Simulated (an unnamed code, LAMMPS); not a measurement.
# Amorphous 29Ga2O3-71GeO2 (mol %) (86 atoms): cheaper and dearer calculations compared

One fixed geometry of amorphous 29Ga2O3-71GeO2 (mol %) (86 atoms) is solved on a ladder of settings. A setting counts as converged where the r.m.s. difference of forces stays under 1 % of the r.m.s. force.

Calculated with the unnamed code; Kohn-Sham DFT, PBE, PAW (set soft_2), plane waves.

Most raw output is cut from this account.

## 1. Starting point

The cell holds 86 atoms: 14 Ga, 17 Ge and 55 O. Its edges and angles: a = 10.758 Å, b = 10.758 Å, c = 10.758 Å, α = 90.0°, β = 90.0°, γ = 90.0°. 86 atoms (14 Fe, 17 Ge, 55 O) placed at random at 3.93 g/cm³, melted at 5000 K for 10 ps at fixed volume with the Morse and Coulomb pair potential with partial charges (Pedone, Malavasi, Menziani, Cormack and Segre, J. Phys. Chem. B 110, 11780 (2006)). Quenched from 5000 K to 300 K at 100 K/ps and fixed volume, held 5 ps, then minimised at fixed cell. Then Fe was replaced by Ga and the cell scaled by 1.006 (the potential has no terms for the new elements, so the cell is a start for a DFT relaxation).

What the set-up can't give: The quench rate of 100 K/ps far exceeds what a furnace or splat quench reaches, so expect more defects and frozen-in strain than in a real sample. The starting topology of bonds comes from the classical model, and needn't be the one that DFT or experiment would give. Only the Γ point is sampled in the main run, in a cell whose shortest periodic width is 11 Å.

## 2. The classical run that made the cell

A classical potential makes the cell, at a small fraction of what the same run would cost in DFT.

This step: classical MD, Morse and Coulomb pair potential with partial charges (Pedone, Malavasi, Menziani, Cormack and Segre, J. Phys. Chem. B 110, 11780 (2006)) (LAMMPS 22 Jul 2025 - Update 4).

Contents of in.lmp:

```
# melt-quench of Fe14Ge17O55
units metal
atom_style charge
boundary p p p
region box block 0 10.6938 0 10.6938 0 10.6938
create_box 3 box
mass 1 55.8450   # Fe
mass 2 72.6300   # Ge
mass 3 15.9990   # O
create_atoms 1 random 14 207841 NULL overlap 1.5 maxtry 2000
create_atoms 2 random 17 207848 NULL overlap 1.5 maxtry 2000
create_atoms 3 random 55 207855 NULL overlap 1.5 maxtry 2000
pair_style hybrid/overlay pedone 5.5 coul/long 8.0
pair_coeff * * coul/long
pair_coeff 1 3 pedone 0.418981 1.620376 2.382183 2   # Fe-O
pair_coeff 2 3 pedone 0.158118 2.294230 2.261313 5   # Ge-O
pair_coeff 3 3 pedone 0.042395 1.379316 3.618701 22   # O-O
set type 1 charge 1.8
set type 2 charge 2.4
set type 3 charge -1.2
kspace_style pppm 1.0e-4
neigh_modify delay 0 every 1 check yes
thermo_style custom step time temp pe press density
thermo_modify norm yes
timestep 0.002
thermo 100
min_style cg
minimize 1e-4 1e-4 200 2000
reset_timestep 0
velocity all create 5000 207842 mom yes dist gaussian
fix lim all nve/limit 0.05
fix lan all langevin 5000 5000 0.2 207843 zero yes
thermo 500
run 1000 post no
# [... 10 lines left out ...]
thermo 1250
fix md all nvt temp 300 300 0.2
run 2500 post no
unfix md
thermo 100
min_style cg
minimize 0 1e-3 2000 20000
write_dump all custom glass.dump id type xs ys zs modify sort id
```

Run with:

```bash
$ lmp -in in.lmp -log none -nocite
```

## 3. Plane-wave single point

The first run fixes the reference, at a cutoff of 420 eV.

Contents of input.yaml:

```yaml
crystal:
  lattice:
    - [10.75796, 0.0, 0.0]
    - [0.0, 10.75796, 0.0]
    - [0.0, 0.0, 10.75796]
  atoms:
    - { symbol: Ga, position: [0.6345, 0.54489, 0.97146] }
    - { symbol: Ga, position: [0.30862, 0.84131, 0.55117] }
    - { symbol: Ga, position: [0.62842, 0.28034, 0.4437] }
    - { symbol: Ga, position: [0.32419, 0.45639, 0.0544] }
    - { symbol: Ga, position: [0.28178, 0.68774, 0.24669] }
    - { symbol: Ga, position: [0.55337, 0.63675, 0.55524] }
    - { symbol: Ga, position: [0.06543, 0.63704, 0.07573] }
    - { symbol: Ga, position: [0.427, 0.536, 0.79976] }
[... 74 atom lines left out ...]
    - { symbol: O, position: [0.22234, 0.15054, 0.70905] }
    - { symbol: O, position: [0.65422, 0.94478, 0.6948] }
    - { symbol: O, position: [0.04985, 0.67687, 0.88009] }
    - { symbol: O, position: [0.83707, 0.89893, 0.52535] }
kpoints:
  mp_grid: { grid: [1, 1, 1] }
hamiltonian:
  xc: pbe
scf:
  occupations: { method: fermi_dirac, width: 0.025 }
output:
  forces: true
  stress: true
  populations: true
  dos:
    method: { smearing: { sigma: 0.1 } }
    de: 0.1
    projected: { site_lists: { Ga: [Ga], Ge: [Ge], O: [O] } }
  eigenvalues: true
  write_density: true
  write_potential: true
  volumetric_format: npy
```

Run with:

```bash
$ dft run input.yaml --threads 4 --pin off --max-ram 8192MiB --backend cpu --events-out ev --progress --plain --runs-dir out
```

Run time: 32 s. Hardware: 4 threads of Arm Neoverse V1, shared host; peak memory 1.8 GiB; 2 min of CPU time.

The program notes that the exchange-correlation potential is rough where the density is thin.

The run gave:

```yaml
free_energy: -157175.7579 eV
free_energy_per_atom: -1827.6251 eV/atom
scf_cycles: 10
pressure: -2.14 GPa
r_m_s_force_component: 0.8624 eV/Å
longest_force: 3.349 eV/Å
fermi_energy: 4.902 eV
spacing_of_highest_filled_and_lowest_empty_level: 1.028 eV
spilling_of_the_projection: 0.004302
```

The r.m.s. force component of 0.86 eV/Å and the pressure of -2.1 GPa set the scale for the differences below.

## 4. K-mesh 2×2×2

Large cells are often run on few k-points; this run checks whether the reference had enough.

input.yaml, the sections that differ from step 3:

```yaml
kpoints:
  mp_grid: { grid: [2, 2, 2] }
output:
  forces: true
  stress: true
  populations: true
  dos:
    method: { smearing: { sigma: 0.15 } }
    de: 0.1
    projected: { site_lists: { Ga: [Ga], Ge: [Ge], O: [O] } }
  eigenvalues: true
# crystal, hamiltonian, scf: as in step 3
```

Wall time 4.7 min (4 threads); peak memory 5.8 GiB.

The program notes that it cut back its work space to fit the memory limit.

Forces differ from the reference by 13 meV/Å r.m.s., 1.5 % of their size, over a tolerance of 1 %; the energy by -3.8 meV/atom and the pressure by +0.057 GPa. It took 4.7 min and 10 cycles; the reference's time can't be set against it, since the two runs asked for unlike analyses. This is the tighter run, so the reference isn't converged in this setting (nor is this run shown to be).

## 5. Functional HSE06

HSE06 mixes in a quarter of exact exchange at short range, which counters self-interaction, at a higher cost.

This step: Kohn-Sham DFT, HSE06, PAW (set soft_2), plane waves (unnamed code).

input.yaml, as its differences from that of step 4:

```diff
@@ -8,5 +8,5 @@
 kpoints:
-  mp_grid: { grid: [2, 2, 2] }
+  mp_grid: { grid: [1, 1, 1] }
 hamiltonian:
-  xc: pbe
+  xc: hse06
 scf:
@@ -16,3 +16,3 @@
   stress: true
-  populations: true
+  populations: intrinsic
   dos:
```

Wall time 8.4 min (4 threads); peak memory 4.6 GiB.

The program notes that the exchange threshold is loose for the stress and the SCF threshold is loose for the stress.

Forces differ from the reference by 186 meV/Å r.m.s., 22 % of their size; the pressure by -6.4 GPa and the gap by +1.7 eV. It took 8.4 min and 22 cycles; the reference's time can't be set against it, since the two runs asked for unlike analyses.

The run gave:

| Quantity | Value |
| --- | --- |
| free energy | -157187.9828 eV |
| free energy per atom | -1827.7672 eV/atom |
| SCF cycles | 22 |
| pressure | -8.542 GPa |
| r.m.s. force component | 0.8003 eV/Å |
| longest force | 3.173 eV/Å |
| Fermi energy | 4.529 eV |
| gap (highest filled to lowest empty level) | 2.691 eV |

Length of the force by element and coordination:

| element | coordination | atoms | mean length of the force (eV/Å) | spread | least | most |
| --- | --- | --- | --- | --- | --- | --- |
| Ga | all | 14 | 1.10 | 0.439 | 0.498 | 1.99 |
| Ga | 4 | 3 | 1.18 | 0.144 | 0.978 | 1.31 |
| Ga | 5 | 8 | 1.24 | 0.472 | 0.517 | 1.99 |
| Ga | 6 | 3 | 0.657 | 0.168 | 0.498 | 0.889 |
| Ge | all | 17 | 1.26 | 0.437 | 0.497 | 1.85 |
| Ge | 4 | 14 | 1.34 | 0.415 | 0.662 | 1.85 |
| Ge | 5 | 3 | 0.893 | 0.339 | 0.497 | 1.33 |
| O | all | 55 | 1.31 | 0.622 | 0.293 | 3.17 |
| O | 2 | 26 | 1.04 | 0.450 | 0.293 | 2.09 |
| O | 3 | 27 | 1.53 | 0.640 | 0.411 | 3.17 |
| O | 4 | 2 | 1.82 | 0.760 | 1.06 | 2.58 |

Intrinsic-atomic-orbital charges by element and coordination:

| element | coordination | atoms | mean charge (e) | spread | least | most |
| --- | --- | --- | --- | --- | --- | --- |
| Ga | all | 14 | 1.14 | 0.0289 | 1.09 | 1.18 |
| Ga | 4 | 3 | 1.16 | 0.0192 | 1.13 | 1.18 |
| Ga | 5 | 8 | 1.14 | 0.0219 | 1.10 | 1.18 |
| Ga | 6 | 3 | 1.10 | 0.0133 | 1.09 | 1.12 |
| Ge | all | 17 | 1.68 | 0.0253 | 1.64 | 1.72 |
| Ge | 4 | 14 | 1.69 | 0.0185 | 1.65 | 1.72 |
| Ge | 5 | 3 | 1.64 | 0.0059 | 1.64 | 1.65 |
| O | all | 55 | -0.810 | 0.043 | -0.877 | -0.715 |
| O | 2 | 26 | -0.849 | 0.0164 | -0.877 | -0.816 |
| O | 3 | 27 | -0.779 | 0.0245 | -0.822 | -0.729 |
| O | 4 | 2 | -0.731 | 0.0161 | -0.747 | -0.715 |

States in the cell by windows of 1 eV, zero at the Fermi level; the larger projections on atomic orbitals stand beside the total:

| from (eV) | to (eV) | total | O p | Ge p | Ga s |
| --- | --- | --- | --- | --- | --- |
| -10 | -9 | 9.3 | 5.6 | 0.5 | 0.5 |
| -9 | -8 | 16.0 | 10.2 | 1.0 | 2.1 |
| -8 | -7 | 21.8 | 15.0 | 2.3 | 2.5 |
| -7 | -6 | 34.1 | 25.0 | 4.4 | 1.3 |
| -6 | -5 | 35.2 | 27.7 | 2.8 | 0.5 |
| -5 | -4 | 47.8 | 41.1 | 2.1 | 0.3 |
| -4 | -3 | 64.2 | 59.6 | 1.1 | 0.2 |
| -3 | -2 | 65.2 | 62.6 | 0.5 | 0.1 |
| -2 | -1 | 22.5 | 21.8 | 0.2 | 0.0 |
| -1 | 1 | 0.0 | 0.0 | 0.0 | 0.0 |
| 1 | 2 | 2.0 | 0.1 | 0.0 | 0.7 |
| 2 | 3 | 0.2 | 0.0 | 0.0 | 0.0 |
| 3 | 4 | 10.9 | 2.3 | 0.9 | 2.9 |
| 4 | 5 | 15.8 | 3.4 | 1.5 | 4.4 |

Between -26 and -10 eV lie 264 more states.

The stored curve holds about 580 of the 750 electrons; the rest, give or take the few that broadening carries across the Fermi level, lie in deeper levels below its range.

The levels nearest the highest filled one (over half full), pooled over k-points and spins:

| level less the highest filled one (eV) | occupation |
| --- | --- |
| -0.402 | 2 |
| -0.385 | 2 |
| -0.355 | 2 |
| -0.260 | 2 |
| -0.0563 | 2 |
| 0 | 2 |
| 2.69 | 0 |
| 4.48 | 0 |
| 4.63 | 0 |
| 4.79 | 0 |
| 5.00 | 0 |
| 5.18 | 0 |

## 6. Dispersion D3(BJ)+ATM

Semilocal functionals miss long-range dispersion, so a term for it is added. Such a term doesn't depend on the density, so the levels stay.

This step: Kohn-Sham DFT, PBE+D3(BJ) with three-body term, PAW (set soft_2), plane waves (unnamed code).

input.yaml, as its differences from that of step 5:

```diff
@@ -10,3 +10,4 @@
 hamiltonian:
-  xc: hse06
+  xc: pbe
+  dispersion: d3bjatm
 scf:
@@ -16,3 +17,3 @@
   stress: true
-  populations: intrinsic
+  populations: true
   dos:
```

Run time: 28 s. Hardware: 4 threads; peak memory 1.8 GiB.

Forces differ from the reference by 9.2 meV/Å r.m.s., 1.1 % of their size; the pressure by -1.5 GPa.

## 7. Cutoff 300 eV

A lower cutoff means fewer plane waves; the question is what that does to the forces. It goes from 420 to 300 eV.

This step: Kohn-Sham DFT, PBE, PAW (set soft_2), plane waves (unnamed code).

input.yaml, the sections that differ from step 6:

```yaml
hamiltonian:
  xc: pbe
output:
  forces: true
  stress: true
  populations: intrinsic
  dos:
    method: { smearing: { sigma: 0.08 } }
    de: 0.1
    projected: { site_lists: { Ga: [Ga], Ge: [Ge], O: [O] } }
  eigenvalues: true
basis:
  ecutwfc: "300 eV"
# crystal, kpoints, scf: as in step 6
```

The job ended after 17 s (4 threads; peak memory 1.3 GiB; 63 s of CPU time).

The program notes that the cutoff lies under the one recommended for these potentials.

Forces differ from the reference by 79 meV/Å r.m.s., 9.2 % of their size, far over a tolerance of 1 %; the energy by +322 meV/atom, the pressure by +0.46 GPa and the gap by -0.043 eV. The setting is coarser than the default on purpose.

## 8. Cutoff 250 eV

The basis is cut, and this run measures the price in accuracy. It goes from 420 to 250 eV.

input.yaml, as its differences from that of step 7:

```diff
@@ -16,3 +16,3 @@
   stress: true
-  populations: intrinsic
+  populations: true
   dos:
@@ -23,2 +23,2 @@
 basis:
-  ecutwfc: "300 eV"
+  ecutwfc: "250 eV"
```

It took 15 s on 4 threads; peak memory 1.1 GiB.

Forces differ from the reference by 263 meV/Å r.m.s., 31 % of their size, far over a tolerance of 1 %; the energy by +1729 meV/atom, the pressure by +4.1 GPa and the gap by -0.15 eV. The setting is coarser than the default on purpose.

## 9. Support functions low

With localised support functions most steps grow linearly with size, though the diagonalisation grows faster unless the density matrix is cut; this run measures error and cost at this size.

This step: Kohn-Sham DFT, PBE, PAW (set soft_2), localised support functions (low) (unnamed code).

input.yaml, the sections that differ from step 8:

```yaml
scf:
  occupations: { method: fermi_dirac, width: 0.025 }
  eigensolver: { kind: { support_functions: { accuracy: low } } }
  max_iter: 150
output:
  forces: true
  stress: true
  populations: true
  dos:
    method: { smearing: { sigma: 0.15 } }
    de: 0.1
    projected: { site_lists: { Ga: [Ga], Ge: [Ge], O: [O] } }
  eigenvalues: true
# crystal, kpoints, hamiltonian: as in step 8
# basis: removed
```

Elapsed: 3.6 min, on 4 threads; peak memory 3.1 GiB.

The program notes that the band table was not solved further than the SCF left it and it switched symmetry off.

Keys that differ from the reference: support_functions.accuracy = "low" and scf.max_iter = 150.

Forces differ from the reference by 4.7 meV/Å r.m.s., 0.55 % of their size, within a tolerance of 1 %; the energy by -7.1 meV/atom and the pressure by -0.070 GPa. It took 3.6 min and 16 cycles; the reference's time can't be set against it, since the two runs asked for unlike analyses. The two runs also began from different starting densities, which bears on cycles and time.

## 10. A changed input

A doubtful change is made on purpose, to see how the program answers.

This step: Kohn-Sham DFT, PBE, PAW (set soft_2), plane waves (unnamed code).

input.yaml, the sections that differ from step 9:

```yaml
scf:
  occupations: { method: fermi_dirac, width: 0.025 }
  max_iter: 60
output:
  forces: true
basis:
  ecutrho_ratio: 2
# crystal, kpoints, hamiltonian: as in step 9
```

The job ended after 15 s (4 threads; peak memory 1.6 GiB; 57 s of CPU time).

The change (basis.ecutrho_ratio = 2) was meant as a doubtful one, but here it moved the results little:

```
r.m.s. difference of force components : 8.334 meV/Å
longest difference of force vectors   : 29.7 meV/Å
force difference over r.m.s. force    : 0.9664 %
```

## 11. Cost against change

Differences are against the plane-wave reference (Kohn-Sham DFT, PBE, PAW (set soft_2), plane waves), whose r.m.s. force component is 0.862 eV/Å. Energies are set beside the reference only for runs with its functional, potentials and electron count. The program adds a Pulay correction for the finite basis to its stress, so pressure follows the cutoff otherwise than in a code without one. Times are for 4 threads of Arm Neoverse V1, shared host. The reference's time includes grids, which some other runs skip.

| run | Δ force, r.m.s. (meV/Å) | share of r.m.s. force (%) | Δ energy (meV/atom) | Δ pressure (GPa) | Δ gap (eV) | cycles | time | host memory (GiB) |
| --- | --- | --- | --- | --- | --- | --- | --- | --- |
| reference | - | - | - | - | - | 10 | 32 s | 1.8 |
| k-mesh 2×2×2 | 13.0 | 1.51 | -3.82 | 0.0574 | -0.0043 | 10 | 4.7 min | 5.8 |
| functional HSE06 | 186 | 21.6 | - | -6.40 | 1.66 | 22 | 8.4 min | 4.6 |
| dispersion D3(BJ)+ATM | 9.19 | 1.07 | - | -1.45 | 0 | 10 | 28 s | 1.8 |
| cutoff 300 eV | 79.4 | 9.21 | 322 | 0.464 | -0.0428 | 9 | 17 s | 1.3 |
| cutoff 250 eV | 263 | 30.5 | 1729 | 4.08 | -0.148 | 11 | 15 s | 1.1 |
| support functions low | 4.74 | 0.549 | -7.07 | -0.0697 | 8.0e-4 | 16 | 3.6 min | 3.1 |

(Continued in part 2 of 2.)

[Logs are printed without paths, hosts, clocks, repeated set-up lines and the standing remarks that a program may print on its own settings, such as how far it seeks lower states.]

[Hosts, paths, dates, database ids (printed as entryN), source tags and the programs' standing remarks are cut or masked in the printed files.]
